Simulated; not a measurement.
# CdH2S2 (model structure) sheet: optical absorption, part 2 of 2

Aim: how much light one layer of CdH2S2 (model structure) absorbs, and at which energies. The structure is a model built here, which may or may not match a known phase.

DFT, PBE, plane-wave PAW, default files, scalar-relativistic, independent-particle optical response without local fields.

So far: Starting point; Relaxation.

### 3. Ground state and bands

The self-consistent density comes first; it also tells whether there is a gap, which decides the occupations and the need for a Drude term.

This step: DFT, PBE, plane-wave PAW, default files, scalar-relativistic, ground state.

The cell differs from the one that the last finished run ended in (c 33.753 → 20.210 Å).

Input file input.yaml:

```yaml
crystal:
  lattice:
    - [4.1725035317, -0.1055021057, 0.0]
    - [2.0503669983, 3.6355070607, 0.0]
    - [0.0, 0.0, 20.21]
  atoms:
    - { symbol: Cd, position: [0.3546367692, 0.2910001828, 0.5] }
    - { symbol: S, position: [0.0237698573, -0.0436843602, 0.562113188] }
    - { symbol: S, position: [0.6893213122, 0.6218670947, 0.437886812] }
    - { symbol: H, position: [0.04145209, 0.9658271006, 0.6289058883] }
    - { symbol: H, position: [0.6798098514, 0.604184862, 0.3710941117] }
kpoints:
  mp_grid: { grid: [7, 7, 1] }
  band_path:
    path:
      - [0.0, 0.0, 0.0]
      - [0.34035164, -0.34035164, 0.0]
      - [0.65964836, 0.34035164, 0.0]
      - [0.5, 0.5, 0.0]
      - [0.0, 0.0, 0.0]
    npoints: 15
scf:
  occupations: { method: fermi_dirac, width: 0.05 }
  n_extra_bands: 9
hamiltonian:
  xc: pbe
  pseudopotentials: { kind: paw }
output:
  forces: true
  stress: true
  populations: true
  write_bands: true
  write_density: true
  write_potential: true
  elf: true
  volumetric_format: npy
```

Run with:

```
dft run input.yaml --threads 4 --pin off --max-ram 8192MiB --backend cpu --events-out ev --progress --plain --runs-dir out
```

Numbers of over 12 decimals in the logs are rounded to 6 here.

Output:

```text
[...]
Crystal: 5 atoms, lattice volume = 310.941 Å³
Basis set: ecut = 420 eV, 6011 PW (Γ), exchange–correlation on 60×60×288 points (8 copies of the dense FFT grid, shifted against one another)
Bands: 26, of which v1, the nominal top of the filled ones, is band 17 counted from 1 (16 counted from 0)
Symmetry: 2 space group operations
[...]
k-points: 16 of 49 (time reversal used)
[...]
SCF iter   1: F=—  HF=-10091.614014 eV  |F-HF|=—  |Δ(HF+E_count)|=         —  Δρ=1.07e-3  dr2=1.56e-2  ethr=1.77e-3  ⟨swp⟩=9.4  Hψ=2686  notcnv=0  defer=10
[...]
SCF iter   7: F=-10091.614420 eV  HF=-10091.614420 eV  |F-HF|=8.90e-9  |Δ(HF+E_count)|=   8.64e-8  Δρ=2.56e-6  dr2=3.21e-8  ethr=2.94e-10  ⟨swp⟩=14.2  Hψ=3150  notcnv=0
SCF 1 converged in 7 iterations: F = -10091.614420 eV  dr2 = 3.21e-8
[...]
NSCF: frozen V_eff on 61 k-points
WARN: The output density's exchange-correlation potential varies sharply where the density is thin. Do not read a vacuum level from v_tot or v_xc, or from such a field of the output density. On a cell that repeats whose density bears no net charge and no dipole along the vacuum's axis use v_es (v_loc + v_h of the components); under efield.dipole_correction with no amplitude use v_es + v_field, which holds any externa [...]
SCF converged after 7 iterations
Free energy (F): -10091.614420 eV
[...]
Internal energy: -10091.614420 eV  (E = F + TS)
E sigma→0 (E₀):  -10091.614420 eV
Fermi energy:    -1.060460 eV
[...]
--- Forces (eV/Å), atoms counted from 1 ---
  atom   1  Cd     0.00321168    -0.00566172     0.00000000
  atom   2  S     -0.00898031    -0.00333295    -0.00157100
  atom   3  S      0.00746858     0.00599790     0.00157100
  atom   4  H      0.00221254     0.00323540    -0.00065837
  atom   5  H     -0.00391229    -0.00023899     0.00065837
  max |Σ_I F_I| component: 3.43e-7 eV/Å
--- Stress (GPa, compression-positive) ---
        0.007139       0.006983      -0.002427
        0.006983      -0.001210      -0.001377
       -0.002427      -0.001377      -0.004004
  P = ⅓ Tr σ = 0.0006 GPa (0.006 kbar)
--- Band table (eV; the first three rows and the last of 16) ---
  k-point 0: bands = [... 13 lower, -2.8875, -2.8656, -2.5904, -2.5204, 0.0246, 1.3975, 1.8341, 2.1713, ... 5 higher]
  k-point 1: bands = [... 13 lower, -3.7156, -3.1919, -2.8323, -2.3803, 0.6175, 1.9334, 1.9815, 2.2440, ... 5 higher]
  k-point 2: bands = [... 13 lower, -4.7506, -3.6606, -3.5262, -2.2744, 1.3337, 1.9613, 2.4007, 3.1858, ... 5 higher]
  k-point 15: bands = [... 13 lower, -5.4030, -4.2002, -3.8525, -2.6949, 1.4402, 2.6434, 2.8580, 4.3093, ... 5 higher]
--- Löwdin populations: 5 sites ---
  site symbol       q [e]
     0     Cd     18.7203
     1      S      6.6310
     2      S      6.6310
     3      H      0.8497
     4      H      0.8497
  spilling = 0.009362 (of n_electrons = 34.000000)
```

Wall time 2.7 s (4 threads of AMD EPYC 9R45, shared host); peak memory 0.76 GiB.

The column dr2 measures how far the density is from self-consistency, as an energy; F and HF (Harris–Foulkes) agree once it is small.

This step gave:

* free energy: -10091.6144 eV
* Fermi energy: -1.060 eV
* gap by band count: 2.265 eV
* electrons: 34
* symmetry operations: 2
* gap on the k-mesh: 2.265 eV
* gap on the path: 2.272 eV
* least direct gap on the path: 2.545 eV

There is a gap, 2.27 eV on the path, so no carriers' term is needed. The cell is left with forces up to 0.01 eV/Å after its relaxation.

The electronic bands at the labelled points (eV, zero at the Fermi level; v1 is the highest filled band, c1 the lowest empty one):

```csv
point,v4,v3,v2,v1,c1,c2,c3,c4
Γ,-1.83,-1.80,-1.53,-1.46,1.08,2.46,2.90,3.23
0.47 of the way,-3.63,-2.91,-1.78,-1.63,2.52,3.26,3.37,4.06
X,-4.98,-2.75,-2.45,-2.38,3.06,3.87,4.07,5.63
0.47 of the way,-3.98,-3.11,-2.94,-1.19,2.29,3.33,4.11,5.21
A1,-4.98,-2.75,-2.45,-2.38,3.06,3.87,4.07,5.63
0.53 of the way,-4.37,-3.13,-2.77,-1.66,2.52,3.72,3.92,5.38
Y,-3.83,-3.25,-3.12,-1.30,2.18,3.45,3.89,5.17
0.47 of the way,-3.47,-2.65,-2.48,-1.31,2.36,3.06,3.38,4.08
Γ,-1.83,-1.80,-1.53,-1.46,1.08,2.46,2.90,3.23
```

Valence density in the ca plane at fractional y = 0.604, with atoms of S and H within 0.2 Å of it. It is the smooth field of the valence electrons, not physical close to the nuclei.

Ten steps, logarithmic in the rise over the least value, from '0' (0.0 e/Å³) to '9' (1.4 e/Å³), each cell a mean:
```
00000000000000000012356787654333321000000000
00000000000000000024678999864222211000000000
00000000000000000136899989864211110000000000
00000000000000000136999979864211100000000000
00000000000000000125788999864222110000000000
00000000000000000013456788754333221000000000
00000000000000000001234566555554432100000000
00000000000000000000112344566665542110000000
00000000000000000000011234566666543210000000
00000000000000000000112344556666543110000000
00000000000000000001124555555555432100000000
```
Atoms in or near the plane, at fractional coordinates: S at (0.44, 0.69), H at (0.37, 0.68).

Electrostatic potential energy in the ca plane at fractional y = 0.604, with atoms of S and H within 0.2 Å of it. With pseudopotentials it is smooth inside the atoms' cores, unlike the true potential.

Ten even steps from '0' (-26 eV) to '9' (3 eV), each cell a mean:
```
99999999999999999987668899999999999999999999
99999999999999998861004899999999999999999999
99999999999999973220000699999999999999999999
99999999999999971010000699999999999999999999
99999999999999986551003799999999999999999999
99999999999999999986557899999999999999999999
99999999999999999999988888999999999999999999
99999999999999999999998778899999999999999999
99999999999999999999998777889999999999999999
99999999999999999999998778899999999999999999
99999999999999999999998888999999999999999999
```
Atoms in or near the plane, at fractional coordinates: S at (0.44, 0.69), H at (0.37, 0.68).

### 4. Spectrum

With the density converged, the vertical transitions are summed over the zone.

This step: DFT, PBE, plane-wave PAW, default files, scalar-relativistic, independent-particle optical response without local fields.

input.yaml, the sections that differ from step 3:

```yaml
kpoints:
  mp_grid: { grid: [7, 7, 1] }
scf:
  occupations: { method: fixed }
output:
  optics:
    e_range: [0, 12]
    de: 0.05
    sigma: 0.1
    nscf_kmesh: { grid: [10, 10, 1] }
    bands: { spectra_wanted_up_to: 12 }
# crystal, hamiltonian: as in step 3
```

Output:

```text
[...]
Crystal: 5 atoms, lattice volume = 310.941 Å³
Basis set: ecut = 420 eV, 6011 PW (Γ)
Bands: 22, of which v1, the nominal top of the filled ones, is band 17 counted from 1 (16 counted from 0)
Symmetry: 2 space group operations
[...]
k-points: 16 of 49 (time reversal used)
[...]
SCF iter   1: F=—  HF=-10091.614963 eV  |F-HF|=—  |Δ(HF+E_count)|=         —  Δρ=1.01e-3  dr2=1.54e-2  ethr=1.77e-3  ⟨swp⟩=5.1  Hψ=1596  notcnv=0  defer=36
[...]
SCF iter  10: F=-10091.614498 eV  HF=-10091.614498 eV  |F-HF|=1.09e-11  |Δ(HF+E_count)|=  2.22e-10  Δρ=2.49e-8  dr2=1.55e-12  ethr=1.00e-12  ⟨swp⟩=11.7  Hψ=1750  notcnv=0
SCF 1 converged in 10 iterations: F = -10091.614498 eV  dr2 = 1.55e-12
[...]
output.optics: what the bands over the 59 summed would add to eps1, eps2 and the energy-loss function is held between a lower and an upper bound (8 Lanczos steps). eps1, eps2 and their loss function (loss_summed_bands) are given on every row as the summed bands alone make them. Along an axis, on a row where the two bounds hold the loss function to about 1 % of the greater of itself and 0.5 % of |1/eps|, its cell (loss_completed) is given, with the completed eps1 and eps2 that it is formed of (a cell that is left empty reads nan in the table and null in the record). The two bounds hold it so along every axis on all 241 rows up to 12.000 eV. [rest of the remark cut]
SCF converged after 10 iterations
Free energy (F): -10091.614498 eV
[...]
Internal energy: -10091.614498 eV  (E = F + TS)
E sigma→0 (E₀):  -10091.614498 eV
Fermi energy:    -2.240411 eV
[...]
--- Band table (eV; the first three rows and the last of 16) ---
  k-point 0: bands = [... 13 lower, -2.8877, -2.8658, -2.5906, -2.5206, 0.0245, 1.3973, 1.8343, 2.1681, ... 1 higher]
  k-point 1: bands = [... 13 lower, -3.7157, -3.1920, -2.8325, -2.3805, 0.6174, 1.9332, 1.9816, 2.2426, ... 1 higher]
  k-point 2: bands = [... 13 lower, -4.7508, -3.6608, -3.5264, -2.2746, 1.3336, 1.9613, 2.4009, 3.1841, ... 1 higher]
  k-point 15: bands = [... 13 lower, -5.4031, -4.2004, -3.8527, -2.6950, 1.4400, 2.6435, 2.8580, 4.3090, ... 1 higher]
```

The job ended after 15 s (4 threads; peak memory 1.3 GiB).

Read-outs, printed or worked out from the files:

| Quantity | Value |
| --- | --- |
| static polarisability along x | 1.937 Å |
| onset (0.5 % absorbance, or the direct gap if higher) | 2.684 eV |
| strongest absorbance peak | 5.229 eV |
| peak absorbance | 16.64 % |
| least direct gap on the mesh | 2.545 eV |
| bands summed | 59 |
| spectra valid up to | 16.65 eV |
| program's estimate of the k-sum error in Im epsilon | 0.15 % |
| electrons in the f-sum | 15.20 |

The absorbance of the free sheet has structure finer than the step of the table below, so its rows give means over 0.5 eV, whole bins alone (the curve runs from 0 to 12 eV). Peaks (eV: height): E ∥ x 5.25: 16.5, 6.85: 10.5, 11.80: 7.98; E ∥ y 5.25: 16.3, 6.85: 10.6, 11.55: 8.13.

Absorbance of the free sheet against photon energy; means over each step:

```csv
photon energy (eV),E ∥ x (%),E ∥ y (%)
2.0,0,0
2.5,0.169,0.227
3.0,2.11,2.12
3.5,2.37,2.38
4.0,3.94,3.64
4.5,7.55,7.55
5.0,10.4,10.5
5.5,10.5,10.1
6.0,5.86,5.67
6.5,8.13,8.56
7.0,9.35,9.56
7.5,7.78,8.06
8.0,8.45,8.12
8.5,8.19,8.03
9.0,8.13,7.91
9.5,6.83,6.79
10.0,6.35,6.33
10.5,5.38,5.56
11.0,4.87,4.97
11.5,6.93,7.15
```

The Im polarisability per area by photon energy; read off at these points:

```csv
photon energy (eV),E ∥ x (Å),E ∥ y (Å)
2.250,0,0
2.500,0.0245,0.0432
2.750,0.408,0.494
3.000,1.39,1.37
3.050,1.41,1.40
3.250,1.27,1.26
3.500,1.11,1.11
3.750,0.916,0.908
4.000,1.79,1.60
4.250,2.46,2.19
4.450,3.23,3.17
4.500,3.13,3.14
4.750,2.55,2.94
5.000,3.13,3.12
5.250,5.96,5.86
5.500,3.10,2.88
5.750,2.19,2.10
6.000,1.54,1.45
6.250,1.47,1.48
6.500,2.20,2.32
6.750,2.46,2.74
6.800,2.62,2.75
6.850,2.70,2.73
7.000,2.17,2.27
7.250,2.03,2.09
7.500,1.78,1.83
7.750,1.61,1.66
8.000,1.90,1.77
8.250,1.79,1.72
8.500,1.68,1.60
8.750,1.54,1.49
9.000,1.70,1.66
9.250,1.20,1.20
9.500,1.39,1.29
9.750,0.987,1.06
10.000,1.10,1.04
10.250,1.02,1.11
10.500,0.850,0.869
10.750,0.725,0.686
11.000,0.696,0.720
11.250,0.802,0.833
11.500,1.08,1.15
11.750,1.14,1.12
12.000,1.02,0.979
```

The Re polarisability per area by photon energy:

```csv
photon energy (eV),E ∥ x (Å),E ∥ y (Å)
0.0,1.94,1.93
0.5,1.95,1.95
1.0,2.01,2.00
1.5,2.12,2.11
2.0,2.32,2.31
2.5,2.82,2.85
3.0,3.08,3.04
3.5,2.54,2.49
4.0,3.38,3.47
4.5,2.19,2.49
5.0,2.99,2.68
5.5,-0.702,-0.731
6.0,-0.304,-0.143
6.5,0.404,0.801
7.0,-0.201,-0.294
7.5,-0.275,-0.299
8.0,-0.0701,-0.126
8.5,-0.311,-0.393
9.0,-0.479,-0.426
9.5,-0.467,-0.372
10.0,-0.411,-0.403
10.5,-0.587,-0.638
11.0,-0.297,-0.230
11.5,-0.114,-0.115
12.0,-0.509,-0.487
```

### 5. Static response with local fields

Perturbation theory gives the static response with local fields and the functional's kernel, and it needs no empty bands.

This step: DFT, PBE, plane-wave PAW, default files, scalar-relativistic, static field response by perturbation theory with local fields.

input.yaml: that of step 4 with these lines changed.

```diff
@@ -11,2 +11,3 @@
     - { symbol: H, position: [0.6798098514, 0.604184862, 0.3710941117] }
+  periodic: [true, true, false]
 kpoints:
@@ -18,8 +19,2 @@
   pseudopotentials: { kind: paw }
-output:
-  optics:
-    e_range: [0, 12]
-    de: 0.05
-    sigma: 0.1
-    nscf_kmesh: { grid: [10, 10, 1] }
-    bands: { spectra_wanted_up_to: 12 }
+dielectric: {}
```

Output:

```text
[...]
Warning: crystal.symmetry: narrowed to the stabiliser of the run's FFT grids — unitary ops 2 → 1. A dielectric: run reduces its k-points by its symmetry operations and, unless it solves one direction alone, fills in the field directions that it does not solve by them, which is exact only for operations that map its FFT grids onto themselves: under any other, a row that it fills in would bear another direction's share of the grids' error, or an atom's Born charges a like atom's. Excluded: 1 operation. The run can therefore solve more perturbations, solve them on more k-points, or both, and cost more. [rest of the remark cut]
[...]
Crystal: 5 atoms, lattice volume = 526.503 Å³
Basis set: ecut = 420 eV, 10151 PW (Γ), exchange–correlation on 60×60×480 points (8 copies of the dense FFT grid, shifted against one another)
Bands: 22, of which v1, the nominal top of the filled ones, is band 17 counted from 1 (16 counted from 0)
Symmetry: 2 space group operations
k-points: 25 of 49 (irreducible under 1 space group operation, time reversal used)
[...]
SCF iter   1: F=—  HF=-10091.614437 eV  |F-HF|=—  |Δ(HF+E_count)|=         —  Δρ=8.04e-4  dr2=1.52e-2  ethr=1.77e-3  ⟨swp⟩=6.6  Hψ=2738  notcnv=0  defer=69
[...]
SCF iter  10: F=-10091.614403 eV  HF=-10091.614403 eV  |F-HF|=8.55e-11  |Δ(HF+E_count)|=  8.59e-10  Δρ=3.74e-8  dr2=5.81e-12  ethr=1.00e-12  ⟨swp⟩=19.6  Hψ=3502  notcnv=0
SCF 1 converged in 10 iterations: F = -10091.614403 eV  dr2 = 5.81e-12
[...]
DFPT response loops at Γ: preconditioner auto → none (the input reference at scf.mixing.eps_inf says where Resta's filter doesn't serve); β = 0.50; Broyden in place of MSR1
── the response to a field inside a basis, on 8×8×1 k-points: an SCF that follows is theirs, and a resumed run solves both again ──
Bands: 18, of which v1, the nominal top of the filled ones, is band 17 counted from 1 (16 counted from 0)
k-points: 32 of 64 (irreducible under 1 space group operation, time reversal used)
[...]
Eigensolver: Dense (32 Hₖ)
SCF iter   1: F=—  HF=-10091.608548 eV  |F-HF|=—  |Δ(HF+E_count)|=         —  Δρ=7.93e-5  dr2=6.28e-6  ethr=1.00e-1
[...]
SCF iter   4: F=-10091.608556 eV  HF=-10091.608556 eV  |F-HF|=2.07e-9  |Δ(HF+E_count)|=   7.86e-8  Δρ=1.10e-6  dr2=4.17e-9  ethr=8.87e-10
SCF 1 converged in 4 iterations: F = -10091.608556 eV  dr2 = 4.17e-9
[...]
SCF converged after 10 iterations
Free energy (F): -10091.614403 eV
[...]
Internal energy: -10091.614403 eV  (E = F + TS)
E sigma→0 (E₀):  -10091.614403 eV
Fermi energy:    -4.796378 eV
[...]
--- Band table (eV; the first three rows and the last of 25) ---
  k-point 0: bands = [... 13 lower, -5.4437, -5.4218, -5.1465, -5.0765, -2.5315, -1.1588 (-1.1588°), -0.7323 (-0.7324°), -0.3621, ... 1 higher]
  k-point 1: bands = [... 13 lower, -6.2717, -5.7480, -5.3884, -4.9365, -1.9385, -0.6247 (-0.6248°), -0.5800 (-0.5800°), -0.3023, ... 1 higher]
  k-point 2: bands = [... 13 lower, -7.3068, -6.2167, -6.0824, -4.8306, -1.2224, -0.5946 (-0.5946°), -0.1578 (-0.1578°), 0.6368, ... 1 higher]
  k-point 24: bands = [... 13 lower, -7.9876, -6.6136, -6.4153, -5.1652, -0.9867, -0.0822, 0.4937, 1.7438, ... 1 higher]
  ° read free of the cell's end (the report's vacuum.weakly_bound_levels)
--- Dielectric response (ions clamped): 3 representative field directions + reference, inside a basis on a mesh of 64 k-points (Σ response iterations 18) ---
  ε∞ (high-frequency dielectric tensor):
        1.666906     0.001851    -0.001493
        0.001851     1.664693    -0.000847
       -0.001493    -0.000847     1.133544
  α∞ (the layer's polarisability for a field applied outside it; Å, Gaussian; ε∞ is over the cell's 34.221 Å):
        1.816119     0.005042    -0.004067
        0.005042     1.810091    -0.002307
       -0.004067    -0.002307     0.363668
  Born effective charges Z* (e; rows j = field, columns β = displacement):
    site 0:
         2.77234   -0.02210    0.02934
        -0.02210    2.79876    0.01665
        -0.00776   -0.00440    0.42283
    site 1:
        -1.25765    0.00028   -0.00482
         0.00015   -1.26256    0.00075
         0.01249    0.00388   -0.20290
    site 2:
        -1.26108    0.00220   -0.00183
         0.00233   -1.25913   -0.00452
         0.00974    0.00873   -0.20290
    site 3:
        -0.12755    0.01034   -0.01279
         0.01016   -0.13779   -0.00390
        -0.00809   -0.00259   -0.00852
    site 4:
        -0.12607    0.00927   -0.00991
         0.00946   -0.13928   -0.00898
        -0.00637   -0.00561   -0.00852
  Z* charge neutrality: 4.255e-3 e pre-enforcement
  solved inside a basis spanned on kpoints, on 8×8×1 k-points, its susceptibility summed on 12×12×1: ε∞ is read to err by 3.1e-3, Z* by 2.2e-2 e (field_mesh: kpoints solves on kpoints); Z* is corrected for what the basis lacks
```

It took 27 s on 4 threads; peak memory 2 GiB.

This step gave:

| Property | Result |
| --- | --- |
| static polarisability along x | 1.816 Å |

Polarisability per area with local fields (Å):

```
1.82 0.01 0.00
0.01 1.81 0.00
0.00 0.00 0.36
```

Diagonal elements. Born, by row:

```csv
atom,Z*xx (e),Z*yy (e),Z*zz (e)
Cd1,2.772,2.799,0.423
S2,-1.258,-1.263,-0.203
S3,-1.261,-1.259,-0.203
H4,-0.128,-0.138,-0.009
H5,-0.126,-0.139,-0.009
```

The principal values of the polarisability per area with local fields are 0.36, 1.81 and 1.82 Å.

### 6. Summary of results

```yaml
gap_on_the_path: 2.27 eV
least_direct_gap_on_the_path: 2.54 eV
static_polarisability_along_x: 1.94 Å
onset_0p5_absorbance_or_the_direct_gap_if_higher: 2.68 eV
strongest_absorbance_peak: 5.23 eV
peak_absorbance: 16.6 %
static_polarisability_along_x_static_response_with_local_fields: 1.82 Å
```

In words: At this level (PBE, independent particles) the CdH2S2 sheet has a static in-plane polarisability of 1.94 Å (1.82 Å with local fields) and absorbs 0.0 % of green light at normal incidence (E ∥ x). The gap is indirect (2.27 eV), so absorption without phonons can begin only at the direct gap of 2.54 eV. In the base run the highest peak of the absorbance is 16.6 % of normally incident light, at 5.23 eV (E ∥ x, up to 12 eV). With local fields and the functional's kernel the static response is 1.82 against 1.94 for independent particles (-6 %). In the base spectrum excitons and phonon-assisted transitions are missing, and so are local fields; PBE gaps are as a rule too small, which pulls the onset down and the polarisability up. In the base run ε includes the program's bounded estimate of what the bands above those summed add. In the base run the cell is 20.2 Å high, and the in-plane polarisability is (ε − 1) times that height over 4π; a run in another cell uses its own height.

[Logs are printed without paths, hosts, clocks, repeated set-up lines and the standing remarks that a program may print on its own settings, such as how far it seeks lower states.]

[Hosts, paths, dates, database ids (printed as entryN), source tags and the programs' standing remarks are cut or masked in the printed files.]
